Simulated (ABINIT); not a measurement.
# A GW chain in ABINIT: BN (R3m), part 3 of 3

How does a plane-wave GW calculation on BN (R3m) run from the first input to the gap?

ABINIT 10.8.3; LDA and many-body steps on it, plane waves. Known limits of the many-body steps: not at the basis limit.

So far. Step 4 (Empty states on the mesh, 8×8×8 mesh, 476 bands): On this mesh the gap is 4.138 eV. The earlier step found 4.093 eV, so this mesh misses an edge. Step 5 (Screening, 8×8×8 mesh, 219 bands, screening to 359.2 eV): Local fields lower ε∞ by 9 %.

### 6. Self-energy, 8×8×8 mesh, 219 bands, screening to 359.2 eV

The self-energy is evaluated for the states that the input lists, and the levels follow from it, in one-shot runs by the linearised quasiparticle equation.

This step: G0W0 on LDA, plane waves, norm-conserving pseudopotentials.

Contents of run.abi:

```
acell 3*1.0 Angstrom
rprim 
  1.251121783212 0.722335498301 3.372934403305
  -1.251121783212 0.722335498301 3.372934403305
  -0.000000000000 -1.444670996678 3.372934403289
ntypat 2
znucl 5 7
natom 2
typat 1 2
xred 
  0.999671200000 0.999671200000 0.999671200000
  0.332761800000 0.332761800000 0.332761800000
pp_dirpath "pseudos"
pseudos "B.upf, N.upf"
ecut 36
ngkpt 8 8 8
nshiftk 1
shiftk 0 0 0
kptopt 1
chksymbreak 0
istwfk *1
occopt 1
irdwfk 1
optdriver 4
nband 219
gwcalctyp 0
ecutsigx 36
symsigma 1
nkptgw 6
kptgw 
  -0.1250000000 0.5000000000 0.1250000000
  0.5000000000 0.5000000000 0.0000000000
  -0.3750000000 0.3750000000 0.0000000000
  0.0000000000 0.0000000000 0.0000000000
  0.5000000000 0.0000000000 0.0000000000
  0.5000000000 0.5000000000 0.5000000000
bdgw 
  3 6
  3 6
  3 6
  3 7
  3 6
  3 7
ecuteps 13.2
irdscr 1
ppmodel 1
indata_prefix "in"
outdata_prefix "out"
tmpdata_prefix "tmp"
```

Started as:

```bash
$ OMP_NUM_THREADS=1 mpirun -n 4 abinit run.abi > log
```

Numbers of over 12 decimals in the logs are rounded to 6 here.

Log:

```text
.Version 10.8.3 of ABINIT. v10.8.2 released Aug 2026.

 Symmetries : space group R3 m (#160); Bravais hR (rhombohedral)
[... echo of the input left out ...]
== DATASET  1 ==================================================================
-   mpi_nproc: 4, omp_nthreads: 1 (-1 if OMP is not activated)

--- !DatasetInfo
iteration_state: {dtset: 1, }
dimensions: {natom: 2, nkpt: 65, mband: 219, nsppol: 1, nspinor: 1, nspden: 1, mpw: 1288, }
cutoff_energies: {ecut:  36.0, pawecutdg:  -1.0, }
electrons: {nelect:   8.00000000E+00, charge:   0.00000000E+00, occopt:   1.00000000E+00, tsmear:   1.00000000E-02, }

 SIGMA: Calculation of the GW corrections

 Based on a program developped by R.W. Godby, V. Olevano, G. Onida, and L. Reining.
 Incorporated in ABINIT by V. Olevano, G.-M. Rignanese, and M. Torrent.
.Using double precision arithmetic ; gwpc =  8

[... cell and pseudopotentials left out ...]
--------------------------------------------------------------------------------

 ==== K-mesh for the wavefunctions ====
 Number of points in the irreducible wedge :    65
[... list of points left out ...]
 Together with  6 symmetry operations and time-reversal symmetry
 yields   512 points in the full Brillouin Zone.

 ==== Q-mesh for screening function ====
 Number of points in the irreducible wedge :    65
[... list of points left out ...]
 Together with  6 symmetry operations and time-reversal symmetry
 yields   512 points in the full Brillouin Zone.

 vcoul_init : cutoff-mode = AUXILIARY_FUNCTION
 q-points for optical limit:   1
     1)      0.000010    0.000020    0.000030
 setmesh: FFT mesh size selected  =    40x   40x   40
          total number of points  =        64000

 Number of electrons calculated from density =    8.0000; Expected =    8.0000
 average of density, n =  0.064818
 r_s =    1.5443
 omega_plasma =   24.5586 [eV]

 === KS Band Gaps ===
  >>>> For spin  1
   Minimum direct gap =   4.8363 [eV], located at k-point      :  -0.3750  0.3750  0.0000
   Fundamental gap    =   4.1379 [eV], Top of valence bands at :  -0.1250  0.5000  0.1250
                                       Bottom of conduction at :   0.5000  0.5000  0.0000
 SIGMA fundamental parameters:
 PLASMON POLE MODEL  1
 number of plane-waves for SigmaX                 1259
 number of plane-waves for SigmaC and W            275
 number of plane-waves for wavefunctions          1259
 number of bands                                   219
 number of independent spin polarizations            1
 number of spinorial components                      1
 number of k-points in IBZ                          65
 number of q-points in IBZ                          65
 number of symmetry operations                       6
 number of k-points in BZ                          512
 number of q-points in BZ                          512
 number of frequencies for dSigma/dE                 9
 frequency step for dSigma/dE [eV]                0.25
 number of omega for Sigma on real axis              0
 max omega for Sigma on real axis  [eV]           0.00
 zcut for avoiding poles [eV]                     0.10

 EPSILON^-1 parameters (SCR file):
 dimension of the eps^-1 matrix on file            275
 dimension of the eps^-1 matrix used               275
 number of plane-waves for wavefunctions          1259
 number of bands                                   219
 number of q-points in IBZ                          65
 number of frequencies                               2
 number of real frequencies                          1
 number of imag frequencies                          1

 matrix elements of self-energy operator (all in [eV])

 Perturbative Calculation

--- !SelfEnergy_ee
iteration_state: {dtset: 1, }
kpoint     : [  -0.125,    0.500,    0.125, ]
spin       : 1
KS_gap     :    4.846
QP_gap     :    6.695
Delta_QP_KS:    1.849
data: !SigmaeeData |
     Band     E0 <VxcDFT>   SigX SigC(E0)      Z dSigC/dE  Sig(E)    E-E0       E
        3  -4.056 -16.240 -22.687   4.042   0.782  -0.278 -18.121  -1.881  -5.937
        4   2.389 -16.492 -19.955   2.128   0.797  -0.254 -17.557  -1.064   1.325
        5   7.236 -11.280  -5.741  -4.586   0.823  -0.214 -10.496   0.784   8.020
        6  14.066  -9.745  -3.916  -4.772   0.832  -0.202  -8.866   0.879  14.944

--- !SelfEnergy_ee
iteration_state: {dtset: 1, }
kpoint     : [   0.500,    0.500,    0.000, ]
spin       : 1
KS_gap     :    5.326
QP_gap     :    7.258
Delta_QP_KS:    1.932
data: !SigmaeeData |
     Band     E0 <VxcDFT>   SigX SigC(E0)      Z dSigC/dE  Sig(E)    E-E0       E
        3  -1.762 -17.242 -22.805   3.528   0.793  -0.261 -18.855  -1.613  -3.375
        4   1.201 -15.176 -19.021   2.343   0.798  -0.253 -16.375  -1.199   0.002
        5   6.527 -10.921  -5.931  -4.110   0.832  -0.201 -10.188   0.733   7.260
        6  12.376 -13.126  -6.825  -5.169   0.823  -0.216 -12.195   0.931  13.307

--- !SelfEnergy_ee
iteration_state: {dtset: 1, }
kpoint     : [  -0.375,    0.375,    0.000, ]
spin       : 1
KS_gap     :    4.836
QP_gap     :    6.694
Delta_QP_KS:    1.857
data: !SigmaeeData |
     Band     E0 <VxcDFT>   SigX SigC(E0)      Z dSigC/dE  Sig(E)    E-E0       E
        3  -4.140 -16.131 -22.612   4.056   0.782  -0.279 -18.027  -1.897  -6.036
        4   2.030 -15.902 -19.441   2.156   0.799  -0.252 -17.007  -1.104   0.926
[...]
--- !SelfEnergy_ee
iteration_state: {dtset: 1, }
kpoint     : [   0.000,    0.000,    0.000, ]
spin       : 1
KS_gap     :    6.183
QP_gap     :    8.222
Delta_QP_KS:    2.039
data: !SigmaeeData |
     Band     E0 <VxcDFT>   SigX SigC(E0)      Z dSigC/dE  Sig(E)    E-E0       E
[...]
--- !SelfEnergy_ee
iteration_state: {dtset: 1, }
kpoint     : [   0.500,    0.000,    0.000, ]
spin       : 1
KS_gap     :    5.778
QP_gap     :    7.724
Delta_QP_KS:    1.946
data: !SigmaeeData |
     Band     E0 <VxcDFT>   SigX SigC(E0)      Z dSigC/dE  Sig(E)    E-E0       E
[...]
--- !SelfEnergy_ee
iteration_state: {dtset: 1, }
kpoint     : [   0.500,    0.500,    0.500, ]
spin       : 1
KS_gap     :   11.125
QP_gap     :   13.698
Delta_QP_KS:    2.573
data: !SigmaeeData |
     Band     E0 <VxcDFT>   SigX SigC(E0)      Z dSigC/dE  Sig(E)    E-E0       E
        3   1.078 -18.201 -22.885   2.863   0.804  -0.244 -19.664  -1.464  -0.385
        4   1.078 -18.201 -22.885   2.863   0.804  -0.244 -19.664  -1.464  -0.385
        5  12.203 -13.606  -6.978  -5.235   0.796  -0.256 -12.497   1.110  13.313
        6  13.994 -14.323  -7.384  -5.188   0.826  -0.211 -12.877   1.445  15.439
        7  13.994 -14.323  -7.384  -5.188   0.826  -0.211 -12.877   1.445  15.439

== END DATASET(S) ==============================================================
================================================================================

 -outvars: echo values of variables after computation  --------
           etotal      0.0000000000E+00
            nband         219
             nkpt          65
          spgroup         160
 [... the other variables as echoed above ...]

 Calculation completed.
```

Elapsed: 11 min, on 4 MPI ranks of Arm Neoverse V2, shared host; peak memory 7.7 GiB; 44 min of CPU time.

This step gave:

```
G0W0 gap on the mesh                         : 5.935 eV
starting gap on the mesh                     : 4.138 eV
k of the valence top                         : -0.125, 0.5, 0.125
k of the conduction bottom                   : 0.5, 0.5, 0
Z at the valence top                         : 0.797
Z at the conduction bottom                   : 0.832
least direct G0W0 gap on the computed points : 6.693 eV
```

The gap on the mesh goes from 4.14 eV to 5.93 eV, a correction of +1.80 eV. The start differs from the 4.09 eV found before because the two sample other k points.

Limits: finite bands, cutoff and mesh. v1 is the top filled band, c1 the lowest empty one. The levels before and after the correction (eV, zero at the valence-band top of each column):

|  | conduction bottom | valence top |
| --- | --- | --- |
| Kohn-Sham | 4.14 | 0.00 |
| G0W0 | 5.93 | 0.00 |

|  | level | energy (eV) |
| --- | --- | --- |
| Kohn-Sham | (-0.125 0.5 0.125) v2 | -6.445 |
| Kohn-Sham | (-0.125 0.5 0.125) v1 | 0.000 |
| Kohn-Sham | (-0.125 0.5 0.125) c1 | 4.846 |
| Kohn-Sham | (-0.125 0.5 0.125) c2 | 11.677 |
| Kohn-Sham | (0.5 0.5 0) v2 | -4.151 |
| Kohn-Sham | (0.5 0.5 0) v1 | -1.188 |
| Kohn-Sham | (0.5 0.5 0) c1 | 4.138 |
| Kohn-Sham | (0.5 0.5 0) c2 | 9.987 |
| G0W0 | (-0.125 0.5 0.125) v2 | -7.262 |
| G0W0 | (-0.125 0.5 0.125) v1 | 0.000 |
| G0W0 | (-0.125 0.5 0.125) c1 | 6.695 |
| G0W0 | (-0.125 0.5 0.125) c2 | 13.619 |
| G0W0 | (0.5 0.5 0) v2 | -4.700 |
| G0W0 | (0.5 0.5 0) v1 | -1.323 |
| G0W0 | (0.5 0.5 0) c1 | 5.935 |
| G0W0 | (0.5 0.5 0) c2 | 11.982 |

### 7. Where the time went

Times are wall times on 4 MPI ranks of Arm Neoverse V2, shared host, good to a factor of about two.

| step | time | share | memory (GiB) |
| --- | --- | --- | --- |
| ground state | 15 s | 1 % | 0.3 |
| bands along the symmetry lines | 5 s | 0 % | 0.26 |
| empty states on the mesh | 45 s | 2 % | 0.64 |
| screening | 34 min | 74 % | 7.2 |
| self-energy | 11 min | 24 % | 7.7 |

### 8. What came out

* LDA gap: 4.08 eV, indirect
* G0W0 gap on the mesh: 5.93 eV
* G0W0 gap over the zone (rigid shift): 5.87 eV
* GW settings: 8×8×8 mesh, 219 bands, screening to 359.2 eV, Godby-Needs plasmon pole
* known limits: not at the basis limit

What this shows: G0W0 moves the gap on the mesh from 4.14 eV to 5.93 eV (+1.80 eV), with Z of 0.80 and 0.83 at the edges. The mesh misses the band edges by 0.06 eV in all; a rigid shift gives 5.87 eV for the zone. Local fields lower the RPA ε∞ on this mesh from 4.24 to 3.87. The dearest step here is «screening». Bands and cutoff are finite, so the gap is not at the basis limit. The miss can reach some tenths of an eV and take either sign; the mesh is an error of its own. A denser mesh or path gives a starting gap of 4.08 eV: the GW mesh misses a band edge, so its gaps are not the fundamental one.

[Paths, hosts, dates, memory and timing lines, banners, echoed tables and standing remarks are left out of the program output.]

[Logs are printed without paths, hosts, clocks, repeated set-up lines and the standing remarks that a program may print on its own settings, such as how far it seeks lower states.]

[Runs of the session that timed out or met a known fault of the program may be left out.]

[Hosts, paths, dates, database ids (printed as entryN), source tags and the programs' standing remarks are cut or masked in the printed files.]

[G0W0 gaps are taken among the corrected bands and points alone; a level outside them can change the order at an edge.]

[Where the unnamed code stands beside ABINIT at settings called matched, ABINIT's density can come from a denser mesh and the files from another edition; pairs whose starting gaps differed by over 0.03 eV were left out, so agreement reads better than it is.]
